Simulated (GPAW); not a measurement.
Records of electronic-structure calculations.

## N K-edge XANES of N on a B site in SiB6

The cell holds 28 atoms: 4 Si, 1 N and 23 B. Cell: a = 7.153 Å, b = 7.153 Å, c = 7.153 Å, α = 109.5°, β = 109.5°, γ = 109.5°. It derives from SiB6. N on a B site, neutral, in a 28-site supercell of SiB6, atoms relaxed.

- method: X-ray absorption from dipole matrix elements to empty bands, plane-wave PAW PBE (and 2 further levels or steps)
- program: GPAW 26.7.0
- settings of one run: absorber element N, edge K, core hole XCH, cutoff 450 eV, 3×3×3 k-mesh, smearing width 0.1 eV, charge keyword -1 e, hole distance 7.153 Å, k mesh spectrum 4×4×4, empty bands 133, core width tabulated 0.1163 eV
- cost: 7 runs, 31 min in all on 4 MPI ranks of Arm Neoverse V1, shared host (the runs of this entry)
- notes: The mesh is coarse (0.27 Å⁻¹ between points), so small maxima may be mesh ripples.
- absorber and edge: N K, atom 5 of the ground-state input (counted from 1)
- surroundings: 1 B at 1.55 Å and 4 B at 1.68 Å (5-fold; the defect atom itself)
- highest intensity below 16 eV: 5.1 eV above the zero, height 1.87
- photon energy of the zero, with the added terms: 400.6 eV (raw 408.4 eV; uncertain by a few eV)

The N K edge of atom 5, with 1 B at 1.55 Å and 4 B at 1.68 Å (5-fold; the defect atom itself), has its highest intensity of the first 16 eV at 5.1 eV above the zero, near 406 eV in photon energy (uncertain by a few eV), 1.9 times the mean level of the first 20 eV (Gaussian full width 0.9 eV up to 4 eV, rising linearly to 3.5 eV at 25 eV). The B K spectra of the 2 sites differ in shape by up to 12 % r.m.s. after the best shift, and their zeros spread over 0.09 eV.

[Hosts, paths, dates, database ids (printed as entryN), source tags and the programs' standing remarks are cut or masked in the printed files.]

[Lists of maxima count a maximum above −3 eV only where it reaches 4 % of the highest in the window and stands out from its surroundings by 2 % of it (1.5 % where it reaches 55 %); shoulders and weaker maxima are passed over, and of the rest the first, up to two pre-edge ones and the few strongest are named.]
